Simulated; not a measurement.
# F_O in LaOF (P4/nmm), charge +1, part 2 of 2

One charge state (+1) of a antisite in LaOF (P4/nmm), run in a cell of 72 host atoms with 1 O taken out and 1 F put in.

Plane-wave PAW DFT, PBEsol; relaxation and single points of a defect supercell at fixed charge in a uniform background.

So far: Starting point; Relaxation, PBEsol.

## Step 3: Single point

Level of this step: plane-wave PAW DFT, PBEsol; single point of a charged defect supercell on the structure relaxed with PBEsol.

The relaxed structure is kept and the sampling changed to a 2×2×2 shifted mesh. This run also reports how far each state near the gap is spread.

The sampling is now a 2×2×2 shifted mesh.

The input, qp1.point/input.yaml:

```yaml
crystal:
  checkpoint: "../qp1.relax.run"
  host: checkpoint
total_charge: 1
basis:
  ecutwfc: 420
  xc_grid: 2
hamiltonian:
  xc: pbesol
kpoints:
  mp_grid: { grid: [2, 2, 2], shift: [0.5, 0.5, 0.5] }
scf:
  occupations: { method: fermi_dirac, width: 0.01 }
  max_iter: 100
output:
  forces: true
  eigenvalues: true
  charged_corrections:
    epsilon: [3.78, 3.78, 3.33]
    static_epsilon: [17.99, 17.99, 12.96]
    defect_position: [0.666667, 0.666667, 0.25]
  eigenstates: { localisation: true }
  populations: true
  band_densities: [{ bands: [v1, v1] }, { bands: [c1, c1] }]
  write_density: true
  write_potential: true
  volumetric_format: npy
  elf: true
checkpoint:
  read: "../qp1.relax.run"
  write: "../qp1.point.run"
  compress: false
  write_wavefunctions: false
  write_every: 100000
```

Started as:

```sh
dft run input.yaml --threads 4 --pin off --max-ram 7536MiB --backend cpu --events-out ev --progress --plain --runs-dir out
```

Numbers of over 12 decimals in the logs are rounded to 6 here.

Log:

```text
[...]
crystal.checkpoint: the structure is that of <dir>, a `relax` run, at its step 5: its result, under pbesol at a charge of 1 e; 72 atoms read, 0 with a starting moment; crystal.structure_sha256 for this input is
La: projections on atomic orbitals take those of the free atom [Kr 4d10] 4f0 5s2 5p6 5d1 6s2, of charge +0.00 (hamiltonian.pseudopotentials.projection_atoms); the dataset's partial waves leave at most 1.9e-5 of an orbital's norm unspanned inside its sphere
[...]
Crystal: 72 atoms, lattice volume = 1131.773 Å³
Basis set: ecut = 420 eV, 22109 PW (Γ), exchange–correlation on 128×160×160 points (8 copies of the dense FFT grid, shifted against one another)
Bands: 360, of which v1, the nominal top of the filled ones, is band 288 counted from 1 (287 counted from 0)
Symmetry: 1 space group operations
[...]
k-points: 4 of 8 (time reversal used)
[...]
SCF iter   5: F=-180943.652923 eV  HF=-180943.652923 eV  |F-HF|=3.38e-9  |Δ(HF+E_count)|=   1.43e-9  Δρ=1.83e-6  dr2=3.21e-8  ethr=1.74e-11  ⟨swp⟩=22.8  Hψ=10577  notcnv=0
SCF 1 converged in 5 iterations: F = -180943.652923 eV  dr2 = 3.21e-8
[...]
SCF converged after 5 iterations
Free energy (F): -180943.652923 eV
[...]
Internal energy: -180943.652923 eV  (E = F + TS)
E sigma→0 (E₀):  -180943.652923 eV
Fermi energy:    10.569571 eV
[...]
--- Forces (eV/Å), atoms counted from 1 ---
  atom   1  La    -0.00531472     0.00013885    -0.00214016
  atom   2  La     0.00130913     0.00038378    -0.00058305
  [... 9 atoms left out ...]
  atom  12  O     -0.00250596     0.00730682     0.00260150
  [... 25 atoms left out ...]
  atom  38  La    -0.00053862    -0.00389049    -0.00832816
  atom  39  La     0.00077948     0.00212543    -0.01068924
  [... 1 atom left out ...]
  atom  41  La    -0.00273468     0.00368905     0.00451263
  atom  42  La    -0.00005611    -0.00420727     0.00395341
  [... 2 atoms left out ...]
  atom  45  F      0.00058604     0.00002417     0.00568638
  atom  46  O      0.00754011     0.00772998     0.00287109
  atom  47  O     -0.00253040    -0.00988935     0.00239016
  atom  48  O      0.00290053    -0.00811705     0.00334374
  [... 23 atoms left out ...]
  atom  72  F      0.00099206     0.00163187     0.00941824
  max |Σ_I F_I| component: 2.86e-5 eV/Å
[...]
F Makov-Payne    = n/a  (the rows are of the electrons' constant alone; dft place-levels tells what screens the charge)
[...]
--- Band table (eV) ---
[...]
[... further k-points left out ...]
--- Löwdin populations: 72 sites ---
  site symbol       q [e]
     0     La     10.0069
     1     La     10.0006
  [... 9 atoms left out ...]
    11      O      6.5164
  [... 25 atoms left out ...]
    37     La      9.9753
    38     La      9.9753
  [... 1 atom left out ...]
    40     La      9.9765
    41     La      9.9765
  [... 2 atoms left out ...]
    44      F      7.3439
    45      O      6.5158
    46      O      6.5158
    47      O      6.5164
  [... 23 atoms left out ...]
    71      F      7.4345
  spilling = 0.002052 (of n_electrons = 576.000000)
--- Band densities, each state counted as filled ---
  window                                       electrons  max residual (eV)  cut levels
  bands: [v1, v1]                               2.000000             2.5e-9           0
  bands: [c1, c1]                               2.000000             2.7e-4           0
```

It took 2 min on 4 threads of Intel Xeon Platinum 8259CL at 2.50GHz (Skylake/Cascade Lake), shared host; peak memory 6 GiB; 7.8 min of CPU time.

Reading the cycles: dr2 is the Hartree energy of the density residual (eV), the measure of convergence; HF is the Harris–Foulkes estimate of the energy, which meets the free energy F at convergence.

Under PBEsol at a 2×2×2 shifted mesh the largest force component on this structure is 0.02 eV/Å.

From eigenstates.tsv, first k-point; energies on the run's zero. The participation number counts the atoms that a state is spread over, of 72; bands count from 0.

```
spin  band  energy (eV)  occupation  participation  largest share on  share
both   282        8.027        2.00           14.3               O27   0.12
both   283        8.036        2.00           12.2               O29   0.12
both   284        8.040        2.00           25.4               O11   0.08
both   285        8.068        2.00           28.2               O10   0.05
both   286        8.208        2.00           17.0               O30   0.07
both   287        8.215        2.00           16.7               O26   0.08
both   288       12.884        0.00           34.3              La38   0.07
both   289       12.895        0.00           40.2              La38   0.05
both   290       12.980        0.00           41.7              La39   0.06
both   291       13.008        0.00           34.5              La39   0.07
both   292       13.031        0.00           50.8              La41   0.04
```

Under PBEsol at the first k-point of a 2×2×2 shifted mesh, the highest filled state is spread over 17 of 72 atoms, and the lowest empty one, 4.67 eV above it, is spread over 34 of 72 atoms.

Löwdin populations of the atoms near the centre, and their excess over far atoms of the same element, which can also hold differences between inequivalent host sites (the log counts sites from 0):

```
atom  distance from the centre (Å)  electrons  excess
 F45                          0.00      7.344  -0.069
La42                          2.48      9.977  -0.041
La41                          2.49      9.976  -0.041
La39                          2.49      9.975  -0.042
La38                          2.49      9.975  -0.042
 O46                          2.79      6.516   0.024
 O47                          2.79      6.516   0.024
 F72                          2.80      7.434   0.022
```

Smooth density of the highest filled band in the ac plane at fractional y = 0.667, through the centre, with atoms of La and F and O within 0.45 Å of it.

Ten steps, logarithmic in the rise over the least value, from '0' (0.00 Å⁻³) to '9' (0.13 Å⁻³), each cell a mean:
```
0000000000000000000000000
0000000000011000000011100
0000000000012100000012100
0000000000012112332112100
2100000123210135775300123
3210001234320147997410244
3210001234320147996310234
2111211122110024554200112
0133333100000001221000000
0132123100000000000000000
0011011000000000000000000
0000000000000000110000000
0000000000000000110000000
0000000000000000000000000
0000000000000000000000000
0000000000000000000000000
0000000000000000000000000
0000000000000000000000000
0000000000000000000000000
0000000000000000000000000
0000000000000000000000000
0000000000000000000000000
0000000000000000000000000
0000000000000000110000000
```
Columns run along a (9.0 Å), rows up along c (11.6 Å). Atoms in or near the plane, at fractional coordinates: La at (0.17, 0.14), F at (0.67, 0.25), F at (0.67, 0.01), La at (0.17, 0.64), O at (0.67, 0.75), F at (0.67, 0.49).

Smooth density of the lowest empty band in the ac plane at fractional y = 0.667, through the centre, with atoms of La and F and O within 0.45 Å of it.

Ten steps, logarithmic in the rise over the least value, from '0' (0.000 Å⁻³) to '9' (0.071 Å⁻³), each cell a mean:
```
0000000001100000010000011
0000000001100000000010011
0000000001002210000121001
0000000000002210000222000
0000000000001111001110000
0000000000000001221000000
0002420000000000110000000
0036752000011110000111100
1246764211111110000111111
2235753211111110000111111
1014540010001000000001001
0024442000011002331001000
1344544310022102331012100
4555555543133200000023313
6666666665245200000035435
5666666653365310000136634
2466665422454200000124541
0257764212321000220001232
0147973011000000110000011
0248974100011100000111100
1269985210111110000111110
2467876321111100000011111
1233333210000000000000000
0011111000000002331000000
```
Columns run along a (9.0 Å), rows up along c (11.6 Å). Atoms in or near the plane, at fractional coordinates: La at (0.17, 0.14), F at (0.67, 0.25), F at (0.67, 0.01), La at (0.17, 0.64), O at (0.67, 0.75), F at (0.67, 0.49).

Electrostatic potential energy in the ac plane at fractional y = 0.667, through the centre, with atoms of La and F and O within 0.45 Å of it. With pseudopotentials it is smooth inside the atoms' cores, unlike the true potential.

Ten even steps from '_' (-33 eV) to '@' (13 eV), each cell a mean:
```
@@@@@@@@@@@@@@@@@@@@@@@@@@@@@@**::::##@@@@@@@@@@@@
@@@@@@@@@@@@@@@@@@@@%%####%%@@@@@@@@@@@@%%####%%@@
@@@@@@@@@@@@@@@@@@%%**====**%%@@@@@@@@%%**==++**%%
@@@@@@@@@@@@@@@@@@%%**====**%%@@@@@@@@##++====**%%
@@@@@@@@@@@@@@@@@@%%##****##%%%%++**%%%%##****##%%
@@@@@@%%%%%%@@@@@@@@@@%%%%@@@@--____==@@@@%%@@@@@@
@@%%**==--==##%%@@@@@@@@@@@@@@++....**@@@@@@@@@@@@
@@**::__..__::##@@@@@@@@@@@@@@@@%%%%@@@@@@@@@@@@@@
%%++__..++....**%%@@@@@@@@@@@@@@@@@@@@@@@@@@@@@@@@
@@##--______--##@@@@@@@@@@@@@@@@@@@@@@@@@@@@@@@@@@
@@%%##**++**##@@@@@@@@@@@@@@@@@@####@@@@@@@@@@@@@@
@@@@@@%%%%@@@@@@@@@@@@@@@@@@@@==____++@@@@@@@@@@@@
@@@@@@@@@@@@@@@@@@@@@@@@@@@@@@==____++@@@@@@@@@@@@
@@@@@@@@@@@@@@@@@@%%%%####%%@@@@####@@@@%%####%%%%
@@@@@@@@@@@@@@@@@@##**==++##%%@@@@@@@@%%**++++**%%
@@@@@@@@@@@@@@@@@@##**==++##%%@@@@@@@@%%**++==**%%
@@@@@@@@@@@@@@@@@@%%######%%@@%%++++%%%%%%####%%%%
@@@@@@%%%%%%@@@@@@@@@@@@@@@@@@--____==@@@@@@@@@@@@
@@%%**==--==##%%@@@@@@@@@@@@@@++....**@@@@@@@@@@@@
@@**::__..__::##@@@@@@@@@@@@@@@@%%%%@@@@@@@@@@@@@@
%%++__..++....**%%@@@@@@@@@@@@@@@@@@@@@@@@@@@@@@@@
@@##::______--##@@@@@@@@@@@@@@@@@@@@@@@@@@@@@@@@@@
@@%%##++==++##@@@@@@@@@@@@@@@@##====%%@@@@@@@@@@@@
@@@@@@%%%%%%@@@@@@@@@@@@@@@@@@--____==@@@@@@@@@@@@
```
Columns run along a (9.0 Å; values clipped at the 3rd and 97th percentile), rows up along c (11.6 Å). Atoms in or near the plane, at fractional coordinates: La at (0.17, 0.14), F at (0.67, 0.25), F at (0.67, 0.01), La at (0.17, 0.64), O at (0.67, 0.75), F at (0.67, 0.49).

From the caveats of place-levels on the PBEsol run of this state at a 2×2×2 shifted mesh, each cut to its opening words:

- charge +1: it parts from the run at its places by a charge that spreads by about 3.2 Å along one vector (1.5 Å or more is wide), by its potential at epsilon [3.78, 3.78, [...]
- charge +1: its displacements don't fall off away from the defect: farther atoms stand 0.011 Å off the host's places

## Step 4: Results

- charge: +1
- total moment: none, the run has no spin polarisation
- energy gained in the first finished relaxation of this state as set up: 1.77 eV, from the randomly displaced start
- largest displacement from the ideal sites: 0.12 Å
- neighbours of F45: La 2.48, La 2.48, La 2.49, La 2.49, O 2.79, O 2.79, F 2.80, O 2.80, O 2.80, F 2.81 Å
- move of F45 off its site: 0.00 Å
- highest filled state at the first k-point: spread over 17 of 72 atoms
- lowest empty state at the first k-point: 4.67 eV above it, spread over 34 of 72 atoms

In words: At charge +1 the cell relaxes by 1.77 eV from its start (a figure that depends in part on that start) in its first finished relaxation; after the last one (PBEsol) atoms stand up to 0.12 Å from the ideal sites; at the first k-point the highest filled state is spread over 17 of 72 atoms and the lowest empty one lies 4.67 eV above it. place-levels (PBEsol) holds charge +1 at 0 μB, and puts (+1/0) at 4.41 eV above the valence top, with a gap of 4.61 eV. The energy fell by 1.773 eV from the randomly displaced start; against the sites as typed, La38 ends farthest off, by 0.12 Å, once the mean shift is taken out. Against a neutral run at the same places, place-levels reads the difference in charge as wide (3.24 Å where it is widest against the cell, wide from 1.48 Å); the carrier so read can be that of either run. Keep in mind: PBEsol makes the gap too small and tends to spread out bound carriers; spin–orbit coupling, which can matter with heavy atoms, is left out.

[Logs are printed without paths, hosts, clocks, repeated set-up lines and the standing remarks that a program may print on its own settings, such as how far it seeks lower states.]

[Hosts, paths, dates, database ids (printed as entryN), source tags and the programs' standing remarks are cut or masked in the printed files.]

[A defect's name tells the site on which it was built; relaxed atoms can leave that site.]

[For some hosts the program warned that the k-mesh of the response run may be too coarse for force constants and the static dielectric constant; such warnings are not shown here.]
